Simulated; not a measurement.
# Preparing Li2CdCl4 (Imma) as a host crystal

Aim: the runs on the perfect crystal Li2CdCl4 (Imma) that a defect calculation needs first.

Calculated with an electronic-structure code; plane-wave PAW DFT, PBEsol; relaxation of the host's cell and atoms; PAW set soft_1, in the first sound run; inputs show where later runs differ.

Report form: the programs' logs are mostly left out.

## Step 1: Set-up

Symmetry: Imma, No. 74, orthorhombic system. The conventional cell has a = 7.457 Å, b = 7.664 Å, c = 10.506 Å, α = 90.00°, β = 90.00°, γ = 90.00°. Li has 4 Cl at 2.38 to 2.41 Å nearest. Nearest to Li lie 6 Cl at 2.57 to 2.58 Å. Nearest to Cd lie 6 Cl at 2.59 to 2.66 Å. Nearest to Cl lie 3 Li at 2.38 to 2.58 Å and 1 Cd at 2.59 Å. Cl has 2 Li at 2.41 to 2.57 Å and 2 Cd at 2.66 Å nearest. Farther neighbours and most contacts between anions are not listed.

## Step 2: Host cell relaxation

Lattice and positions are set free, within the symmetry that the program keeps.

Input file cell/input.yaml:

```yaml
crystal:
  lattice:
    - [-3.7282794, 3.8319047, 5.2529342]
    - [3.7282794, -3.8319047, 5.2529342]
    - [3.7282794, 3.8319047, -5.2529342]
  atoms:
    - { symbol: Li, position: [0.88775131, 0.13775131, 0.75] }
    - { symbol: Li, position: [0.5, 0.0, 0.0] }
    - { symbol: Li, position: [0.5, 0.5, 0.5] }
    - { symbol: Li, position: [0.11224869, 0.86224869, 0.25] }
    - { symbol: Cd, position: [0.5, 0.5, 0.0] }
    - { symbol: Cd, position: [0.0, 0.5, 0.5] }
    - { symbol: Cl, position: [0.27034864, 0.25350381, 0.01684483] }
    - { symbol: Cl, position: [0.74505047, 0.24784777, 0.0027973] }
    - { symbol: Cl, position: [0.73665898, 0.25350381, 0.48315517] }
    - { symbol: Cl, position: [0.74505047, 0.74225317, 0.4972027] }
    - { symbol: Cl, position: [0.25494953, 0.25774683, 0.5027973] }
    - { symbol: Cl, position: [0.26334102, 0.74649619, 0.51684483] }
    - { symbol: Cl, position: [0.25494953, 0.75215223, 0.9972027] }
    - { symbol: Cl, position: [0.72965136, 0.74649619, 0.98315517] }
basis:
  ecutwfc: 420
  xc_grid: 2
hamiltonian:
  xc: pbesol
  pseudopotentials: { kind: paw, paw: { folder: soft_1 }, xc_functional: pbe }
kpoints:
  mp_grid: { grid: [5, 5, 5] }
scf:
  occupations: { method: fixed }
  max_iter: 100
relax:
  f_tol: 0.005
  max_steps: 60
  cell: {}
output:
  forces: true
  stress: true
checkpoint:
  write: "../cell.run"
  compress: false
  write_wavefunctions: false
  write_every: 100000
```

Launch:

```console
dft run input.yaml --threads 4 --pin off --max-ram 15073MiB --backend cpu --events-out ev --progress --plain --runs-dir out
```

Elapsed: 33 s, on 4 threads of Arm Neoverse V2, shared host; peak memory 1 GiB; 2.1 min of CPU time.

The steps of the relaxation:

```
step  energy less that of the first step (eV)  largest force component (eV/Å)  pressure (GPa)  volume (Å³)
   1                                   0.0000                          0.1524           -0.88       300.18
   2                                  -0.0195                          0.0999            0.27       294.33
   3                                  -0.0244                          0.0157           -0.02       294.82
   4                                  -0.0247                          0.0077           -0.01       294.67
   5                                  -0.0248                          0.0034            0.01       294.50
  6*                                  -0.0244                          0.0034            0.01       294.50
```

Relaxation steps marked * repeat the geometry before them on a plane-wave basis chosen anew for their cell, so energy and pressure can jump there.

The run keeps the 8 symmetry operations that it works with, so distortions that break them were not tested.

```
conventional cell, symmetrised  before   after  change
                         a (Å)   7.457   7.381  -1.0 %
                         b (Å)   7.664   7.622  -0.6 %
                         c (Å)  10.506  10.470  -0.3 %
              volume (Å³/atom)   21.44   21.04  -1.9 %
```

The atoms that moved most (Å, as changes of fractional coordinates times the final cell):

```
atom      dx      dy      dz  length
 Li1   0.000   0.000   0.046   0.046
 Li4   0.000   0.000  -0.046   0.046
 Cl7   0.000   0.015   0.017   0.023
 Cl9   0.000  -0.015   0.017   0.023
Cl12   0.000   0.015  -0.017   0.023
Cl14   0.000  -0.015  -0.017   0.023
 Cl8   0.002   0.000   0.012   0.012
Cl13  -0.002   0.000  -0.012   0.012
```

This step gave:

| Quantity | Value |
| --- | --- |
| pressure | 0.005822 GPa |

The relaxation ends with a largest force component of 0.0034 eV/Å and a pressure of 0.01 GPa.

## Step 3: Dielectric tensors of the host

The response to a uniform electric field gives the electronic dielectric tensor.

This step: plane-wave PAW DFPT, PBEsol; dielectric tensors, Born charges and zone-centre modes of the host; PAW set soft_1.

Input file eps/input.yaml:

```yaml
crystal:
  lattice:
    - [-3.6905362598, 3.8107975335, 5.2351251518]
    - [3.6905362598, -3.8107975335, 5.2351251518]
    - [3.6905362598, 3.8107975335, -5.2351251518]
  atoms:
    - { symbol: Li, position: [0.8921133858, 0.1421133858, 0.75] }
    - { symbol: Li, position: [0.5, 0.0, 0.0] }
    - { symbol: Li, position: [0.5, 0.5, 0.5] }
    - { symbol: Li, position: [0.1078866142, 0.8578866142, 0.25] }
    - { symbol: Cd, position: [0.5, 0.5, 0.0] }
    - { symbol: Cd, position: [0.0, 0.5, 0.5] }
    - { symbol: Cl, position: [0.2739801613, 0.255167971, 0.0188121904] }
    - { symbol: Cl, position: [0.7462188889, 0.249326891, 0.0031080021] }
    - { symbol: Cl, position: [0.7363557806, 0.255167971, 0.4811878096] }
    - { symbol: Cl, position: [0.7462188889, 0.7431108868, 0.4968919979] }
    - { symbol: Cl, position: [0.2537811111, 0.2568891132, 0.5031080021] }
    - { symbol: Cl, position: [0.2636442194, 0.744832029, 0.5188121904] }
    - { symbol: Cl, position: [0.2537811111, 0.750673109, 0.9968919979] }
    - { symbol: Cl, position: [0.7260198387, 0.744832029, 0.9811878096] }
basis:
  ecutwfc: 420
hamiltonian:
  xc: pbesol
  pseudopotentials: { kind: paw, paw: { folder: soft_1 }, xc_functional: pbe }
kpoints:
  mp_grid: { grid: [5, 5, 5] }
scf:
  occupations: { method: fixed }
  max_iter: 100
phonons:
  method: dfpt
  dielectric: true
  rigid_motions: translations
```

Run time: 15 min. Hardware: 4 threads; peak memory 4.7 GiB.

Electronic dielectric tensor:

```
3.06 0.00 0.00
0.00 3.23 0.00
0.00 0.00 3.17
```

Static dielectric tensor:

```
7.84 0.00 0.00
0.00 7.61 0.00
0.00 0.00 7.09
```

The principal values of the electronic dielectric tensor are 3.06, 3.17 and 3.23. The principal values of the static dielectric tensor are 7.09, 7.61 and 7.84.

## Step 4: Primitive cell on a dense mesh

A dense mesh gives the host's converged energy, against which the supercell's sampling is tested.

This step: plane-wave PAW DFT, PBEsol; single point of the host's primitive cell on a dense mesh; PAW set soft_1.

dense/input.yaml, as its differences from eps/input.yaml of step 3:

```diff
@@ -22,2 +22,3 @@
   ecutwfc: 420
+  xc_grid: 2
 hamiltonian:
@@ -28,7 +29,3 @@
 scf:
-  occupations: { method: fixed }
-  max_iter: 100
-phonons:
-  method: dfpt
-  dielectric: true
-  rigid_motions: translations
+  occupations: { method: fermi_dirac, width: 0.01 }
+  max_iter: 80
```

It took 6.6 s on 4 threads; peak memory 0.96 GiB; 26 s of CPU time.

## Step 5: Self-consistent run

This step: plane-wave PAW DFT, PBEsol; single point of the defect-free supercell, a test of its k-points; PAW set soft_1.

System of this step: Li2CdCl4 (Imma). The structure is orthorhombic, space group Imma (No. 74). The conventional cell has a = 7.381 Å, b = 7.622 Å, c = 10.470 Å, α = 90.00°, β = 90.00°, γ = 90.00°. Nearest to Li lie 4 Cl at 2.37 to 2.41 Å. Nearest to Li lie 6 Cl at 2.55 to 2.58 Å. Nearest to Cd lie 6 Cl at 2.57 to 2.64 Å. Nearest to Cl lie 3 Li at 2.37 to 2.55 Å and 1 Cd at 2.57 Å. Nearest to Cl lie 2 Li at 2.41 to 2.58 Å and 2 Cd at 2.64 Å. Farther neighbours and most contacts between anions are not listed.

Input file pristine.sampling/input.yaml:

```yaml
crystal:
  lattice:
    - [7.3810725197, 0.0, 0.0]
    - [0.0, 7.6215950669, 0.0]
    - [0.0, 0.0, 10.4702503035]
  atoms:
    - { symbol: Li, position: [0.0, 0.75, 0.1421133858] }
    - { symbol: Li, position: [0.5, 0.25, 0.6421133858] }
    - { symbol: Li, position: [0.25, 0.75, 0.75] }
    - { symbol: Li, position: [0.75, 0.25, 0.25] }
    - { symbol: Li, position: [0.25, 0.25, 0.25] }
    - { symbol: Li, position: [0.75, 0.75, 0.75] }
    - { symbol: Li, position: [0.0, 0.25, 0.8578866142] }
    - { symbol: Li, position: [0.5, 0.75, 0.3578866142] }
[... 16 atom lines left out ...]
    - { symbol: Cl, position: [0.2468919979, 0.75, 0.5037811111] }
    - { symbol: Cl, position: [0.7468919979, 0.25, 0.0037811111] }
    - { symbol: Cl, position: [0.0, 0.9811878096, 0.744832029] }
    - { symbol: Cl, position: [0.5, 0.4811878096, 0.244832029] }
basis:
  ecutwfc: 420
  xc_grid: 2
hamiltonian:
  xc: pbesol
  pseudopotentials: { kind: paw, paw: { folder: soft_1 }, xc_functional: pbe }
kpoints:
  mp_grid: { grid: [1, 1, 1], shift: [0.25, 0.25, 0.25] }
scf:
  occupations: { method: fermi_dirac, width: 0.01 }
  max_iter: 80
```

Wall time 1.8 s (4 threads); peak memory 0.75 GiB.

Numbers from this step:

```yaml
energy_over_dense_mesh: -9.82e-4 eV/atom
```

## Step 6: Defect free supercell relaxed from its symmetric sites

This cell, the one that will hold the defects, is built from the relaxed host. Its coarser k-points can move the atoms a little, so it is relaxed from the symmetric sites, as the reference for the test of stability.

This step: plane-wave PAW DFT, PBEsol; relaxation of the defect-free supercell from its symmetric sites; PAW set soft_1.

pristine.symmetric/input.yaml, as its differences from pristine.sampling/input.yaml of step 5:

```diff
@@ -45 +45,12 @@
   max_iter: 80
+output:
+  forces: true
+relax:
+  f_tol: 0.01
+  max_steps: 60
+  escape_saddle: false
+checkpoint:
+  write: "../pristine.symmetric.run"
+  compress: false
+  write_wavefunctions: false
+  write_every: 100000
```

Run time: 3.1 s. Hardware: 4 threads; peak memory 0.78 GiB; 11 s of CPU time.

Hardly anything moved in the relaxation; the energy changed by under 0.2 meV an atom.

## Step 7: Defect free supercell relaxed from displaced atoms

This step: plane-wave PAW DFT, PBEsol; relaxation of the defect-free supercell from random displacements, a test of the host's stability; PAW set soft_1.

pristine.rattled/input.yaml, as its differences from pristine.symmetric/input.yaml of step 6:

```diff
@@ -49,6 +49,6 @@
   f_tol: 0.01
-  max_steps: 60
-  escape_saddle: false
+  max_steps: 120
+  random_displacement: { amplitude: 0.08, seed: 7633 }
 checkpoint:
-  write: "../pristine.symmetric.run"
+  write: "../pristine.rattled.run"
   compress: false
```

Elapsed: 9 s, on 4 threads; peak memory 0.78 GiB.

Step by step:

```
step  energy less that of the first step (eV)  largest force component (eV/Å)
   1                                   0.0000                          0.9327
   2                                  -0.2462                          0.2384
   3                                  -0.3278                          0.0159
   4                                  -0.3284                          0.0051
```

The relaxed structure:

```xyz
28
Lattice="7.3811 0.0000 0.0000 0.0000 7.6216 0.0000 0.0000 0.0000 10.4703" Properties=species:S:1:pos:R:3 pbc="T T T"
Li    0.0018    5.7014    1.4741
Li    3.6958    1.8904    6.7100
Li    1.8454    5.7025    7.8407
Li    5.5402    1.8930    2.6026
Li    1.8506    1.8938    2.6041
Li    5.5377    5.7041    7.8369
Li    0.0030    1.8941    8.9691
Li    3.6926    5.7061    3.7330
Cd    0.0039   -0.0121    5.2199
Cd    3.6935    3.7989   -0.0146
Cd    0.0038    3.7981    5.2217
Cd    3.6934   -0.0125   -0.0148
Cl    0.0044    0.1289    2.6563
Cl    3.6928    3.9397    7.8922
Cl    1.8704    5.7096   10.4163
Cl    5.5623    1.9001    5.1797
Cl    0.0043    3.6532    2.6566
Cl    3.6916    7.4628    7.8906
Cl    1.8258    1.8863    5.1833
Cl    5.5146    5.6996   10.4178
Cl    1.8730    1.8981    0.0243
Cl    5.5637    5.7102    5.2571
Cl    0.0021    3.9431    7.7866
Cl    3.6949    0.1325    2.5504
Cl    1.8258    5.6962    5.2624
Cl    5.5159    1.8875    0.0267
Cl    0.0017    7.4679    7.7838
Cl    3.6949    3.6574    2.5493
```

The relaxation ends 12 meV an atom lower than the displaced start, with a largest force component of 0.0051 eV/Å.

## Step 8: Summary of results

| Quantity | Value |
| --- | --- |
| primitive cell vectors, lengths | 7.453, 7.453, 7.453 Å |
| electronic dielectric constant | principal values (3.06, 3.17, 3.23) |
| static dielectric constant | principal values (7.09, 7.61, 7.84) |
| gap on the k-mesh of the response run (PBEsol) | 3.66 eV |
| supercell relaxed in its symmetry less the displaced and relaxed one | 0.000 eV |
| energy an atom at one point at (¼, ¼, ¼) less that on the dense mesh | -0.001 eV |

What this shows: Step 7: The energy fell by 0.328 eV from the randomly displaced start; against the sites as typed, Cl25 ends farthest off, by 0.01 Å, once the mean shift is taken out. The displaced cell ends within 0.01 eV of the symmetric one relaxed in its symmetry, so no lower structure shows in this supercell. The k-mesh can miss the band edges, so this gap is an upper bound at this level. All at zero temperature.

[Logs are printed without paths, hosts, clocks, repeated set-up lines and the standing remarks that a program may print on its own settings, such as how far it seeks lower states.]

[Hosts, paths, dates, database ids (printed as entryN), source tags and the programs' standing remarks are cut or masked in the printed files.]

[Runs of the host that timed out are not shown.]

[For some hosts the program warned that the k-mesh of the response run may be too coarse for force constants and the static dielectric constant; such warnings are not always shown.]
